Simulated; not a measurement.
# Collinear magnetic orders of EuAl2Ge2

Does EuAl2Ge2 prefer parallel or opposed moments?

Program: an electronic-structure code. Level of theory: PBEsol with U = 6 eV on Eu f; plane-wave spin-polarised DFT, collinear, default PAW files, self-consistent single point. Results are calculated unless marked as measured.

**Measured values to reproduce.**

“Anisotropic magnetism and electronic structure of trigonal EuAl2Ge2 single crystals” (2023, arxiv:2301.09613) reports for EuAl2Ge2, trigonal CaAl2Si2-type, by isothermal magnetization (flux-grown single crystal, 2 K): moment (saturation moment per Eu) 7 ± 0.5 μB [field-saturated moment from magnetization, not the zero-field ordered moment].

Report form: the programs' logs are mostly left out.

### Step 1. Starting point

Symmetry: P-3m1, No. 164, trigonal system. The conventional cell has a = 4.214 Å, b = 4.214 Å, c = 7.320 Å, α = 90.00°, β = 90.00°, γ = 120.00°. Eu has 6 Ge at 3.13 Å nearest. Al has 4 Ge at 2.53 to 2.71 Å nearest. Nearest to Ge lie 4 Al at 2.53 to 2.71 Å and 3 Eu at 3.13 Å. Farther neighbours are not listed.

### Step 2. Run 1 (ferro +)

The density is converged from the given moments; the state reached depends on that start.

All moments start parallel, the simplest order.

input.yaml

```yaml
crystal:
  lattice:
    - [4.214, 0.0, 0.0]
    - [-2.107, 3.6494310515, 0.0]
    - [0.0, 0.0, 7.32]
  atoms:
    - { symbol: Eu, position: [0.0, 0.0, 0.0], spin: 7.0 }
    - { symbol: Al, position: [0.3333333333, 0.6666666667, 0.6383] }
    - { symbol: Al, position: [0.6666666667, 0.3333333333, 0.3617] }
    - { symbol: Ge, position: [0.3333333333, 0.6666666667, 0.2684] }
    - { symbol: Ge, position: [0.6666666667, 0.3333333333, 0.7316] }
magnetization:
  spin_polarized: true
kpoints:
  mp_grid: { grid: [10, 10, 6] }
hamiltonian:
  xc: pbesol
  hubbard:
    sites: [{ species: Eu, l: f, u_eff: 6.0 }]
    projectors: ortho-atomic
scf:
  occupations: { method: fermi_dirac, width: 0.15 }
  lower_state_search: "off"
checkpoint:
  write: ground.run
  compress: false
  write_wavefunctions: false
  write_every: 100000
output:
  write_density: true
  write_potential: true
  elf: true
  volumetric_format: npy
```

The run is started by

```sh
$ dft run input.yaml --threads 4 --pin off --max-ram 8192MiB --backend cpu --events-out ev --progress --plain --runs-dir out
```

Elapsed: 27 s, on 4 threads of Arm Neoverse V1, shared host; peak memory 0.82 GiB; 97 s of CPU time.

Site moment by atom:

```csv
atom,site moment (μB)
Eu1,6.90
Al2,-0.01
Al3,-0.01
Ge4,-0.02
Ge5,-0.02
```

The run ends ferromagnetic, with moments up to 6.90 μB.

Spin density in the ac plane at fractional y = 0.333, with atoms of Al and Ge within 0.2 Å of it.

Ten even steps from '_' (-0.94 × 1e-2 e/Å³) to '@' (3.89 × 1e-2 e/Å³), each cell a mean:
```
++##%%%%**==--::::::::::--==
==++****==----::::..::::----
--======----::....__....::::
----------::....________..::
::::::::::::..__________....
::::::::::....__..::::......
..::::::..........::::......
....::......................
............................
............................
............................
............................
............................
............................
............................
............................
....::......................
..::::::::..................
::::::::::::::::::::::::::::
::::----::::::::::::::::::::
----==------::::::::::::::--
==++++++==----::::::::::----
++##%%##++==----::::::----==
**%%@@%%**==----::::::----==
```
Columns run along a (4.2 Å), rows up along c (7.3 Å). Atoms in or near the plane, at fractional coordinates: Al at (0.67, 0.36), Ge at (0.67, 0.73).

Valence density in the ac plane at fractional y = 0.333, with atoms of Al and Ge within 0.2 Å of it. It is the smooth field of the valence electrons, not physical close to the nuclei.

Ten steps, logarithmic in the rise over the least value, from '0' (0 e/Å³) to '9' (37 e/Å³), each cell a mean:
```
00000000000000
00000000000000
00000000111000
00000001222110
00000012465310
00000113798421
00000114798521
00000112576311
00000011232110
00000001111100
00000000111000
00000000000000
00000000000000
00000000000000
00000000000000
00000000000000
00000000000000
00000000000000
00000000000000
00000000000000
00000000000000
00000000000000
00000000000000
00100000000000
```
Columns run along a (4.2 Å), rows up along c (7.3 Å). Atoms in or near the plane, at fractional coordinates: Al at (0.67, 0.36), Ge at (0.67, 0.73).

ELF in the ac plane at fractional y = 0.333, with atoms of Al and Ge within 0.2 Å of it. It is the smooth field of the valence electrons, not physical close to the nuclei.

Ten even steps from '0' (0.02) to '9' (0.75), each cell a mean:
```
12221013566410
01110136898741
10001368878874
31112577655676
64235775312467
76457863000257
87568863000257
87568864201368
76457875434568
54345677666777
43334568898865
33233457999864
43333456666665
54445663100256
76556772021168
87667993021289
87678996201499
87678998534799
77667777655677
55455555444455
22222222222222
11111111111111
12221000111100
12321001232100
```
Columns run along a (4.2 Å), rows up along c (7.3 Å). Atoms in or near the plane, at fractional coordinates: Al at (0.67, 0.36), Ge at (0.67, 0.73).

### Step 3. Order 2, typed as antiferro q=(0,1/2,0) +−

Wavevectors q are in fractions of the reciprocal vectors of the first cell as typed.

Opposed moments come next; the k mesh has the same density, so that energies compare.

This order needs a doubled cell of 10 atoms.

input.yaml, the sections that differ from step 2:

```yaml
crystal:
  lattice:
    - [4.214, 0.0, 0.0]
    - [-4.214, 7.298862103, 0.0]
    - [0.0, 0.0, 7.32]
  atoms:
    - { symbol: Eu, position: [0.0, 0.0, 0.0], spin: 7.0 }
    - { symbol: Eu, position: [0.0, 0.5, 0.0], spin: -7.0 }
    - { symbol: Al, position: [0.3333333333, 0.3333333334, 0.6383] }
    - { symbol: Al, position: [0.3333333333, 0.8333333333, 0.6383] }
    - { symbol: Al, position: [0.6666666667, 0.1666666666, 0.3617] }
    - { symbol: Al, position: [0.6666666667, 0.6666666666, 0.3617] }
    - { symbol: Ge, position: [0.3333333333, 0.3333333334, 0.2684] }
    - { symbol: Ge, position: [0.3333333333, 0.8333333333, 0.2684] }
    - { symbol: Ge, position: [0.6666666667, 0.1666666666, 0.7316] }
    - { symbol: Ge, position: [0.6666666667, 0.6666666666, 0.7316] }
kpoints:
  mp_grid: { grid: [10, 5, 6] }
# magnetization, hamiltonian, scf, checkpoint: as in step 2
# output: removed
```

Wall time 2.6 min (4 threads); peak memory 2.7 GiB.

Site moment by atom:

```csv
atom,site moment (μB)
Eu1,6.90
Eu2,-6.90
Al3,0.00
Al4,0.00
Al5,0.00
Al6,0.00
Ge7,0.00
Ge8,0.00
Ge9,0.00
Ge10,0.00
```

The run ends antiferromagnetic, with moments up to 6.90 μB, 0.479 meV an atom above the first run in free energy.

### Step 4. The states side by side

Lowest of the starts tried; no proof of the ground state. Ranking, by row:

```csv
typed order,final state,order kept,energy over the lowest (meV an atom),energy (meV a magnetic atom),largest moment (μB),net moment (μB a cell),atoms
ferro +,ferromagnetic,yes,0,0,6.898,7.018,5
"antiferro q=(0,1/2,0) +-",antiferromagnetic,yes,0.479,2.397,6.9,0,10
```

### Step 5. What came out

| Item | Value |
| --- | --- |
| lowest state found | ferromagnetic (typed ferro +) |
| largest site moment in that state | 6.90 μB |
| net moment a cell in that state | 7.02 μB |
| next state | antiferromagnetic, 2.40 meV a magnetic atom higher |

What this shows: Of the runs that finished, the ferromagnetic state from the start «ferro +» lies lowest, with moments up to 6.90 μB, 2.4 meV a magnetic atom below the next, an antiferromagnetic state. The moments on Eu change by no more than 1 % between the orders, so they keep their size. A coupling run on the lowest state with moments reads a negative rotation (-2.7 meV a cell at q = (0.00, 0.00, -0.50) of its cell, a point of a coarse mesh), so another order, collinear or not, may lie lower; for orders in the ranking the self-consistent energies outweigh this reading.

**Limits.** Only free energies at a smearing of 0.15 eV are compared; with states at the Fermi level the differences shift at zero width. Only 2 distinct collinear end states were compared; further patterns, canted and longer-period orders are not in the ranking. Computed site moments are spin alone, and a bulk measurement is set against the net moment of the parallel state; measured ones hold the orbital part as well. The cell is a database entry; whether it is the phase that this substance takes at low temperature was not checked, so the results belong to this structure alone. The program's own search for lower states was off in the run that this rests on. The 4f shell is half filled, so it carries no orbital moment to first order.

Calculation against experiment:

| quantity | measured | PBEsol with U = 6 eV on Eu f |
| --- | --- | --- |
| moment (net of the parallel state, a Eu) (μB) | 7 | 7.02 (+0.2 %) |

Measured values from arxiv:2301.09613 (2023).

How well it matches: The moment is off by +0.2 %. No cell relaxation is part of this session.

[Logs and program files are shortened in this print: banners, set-up blocks, solver, clock and traceback lines can be left out without a mark of their own.]

[Logs are printed without paths, hosts, clocks, repeated set-up lines and the standing remarks that a program may print on its own settings, such as how far it seeks lower states.]

[Hosts, paths, dates, database ids (printed as entryN), source tags and the programs' standing remarks are cut or masked in the printed files.]

[Where a cell is said to come from a database of computed structures, the database is the Materials Project.]
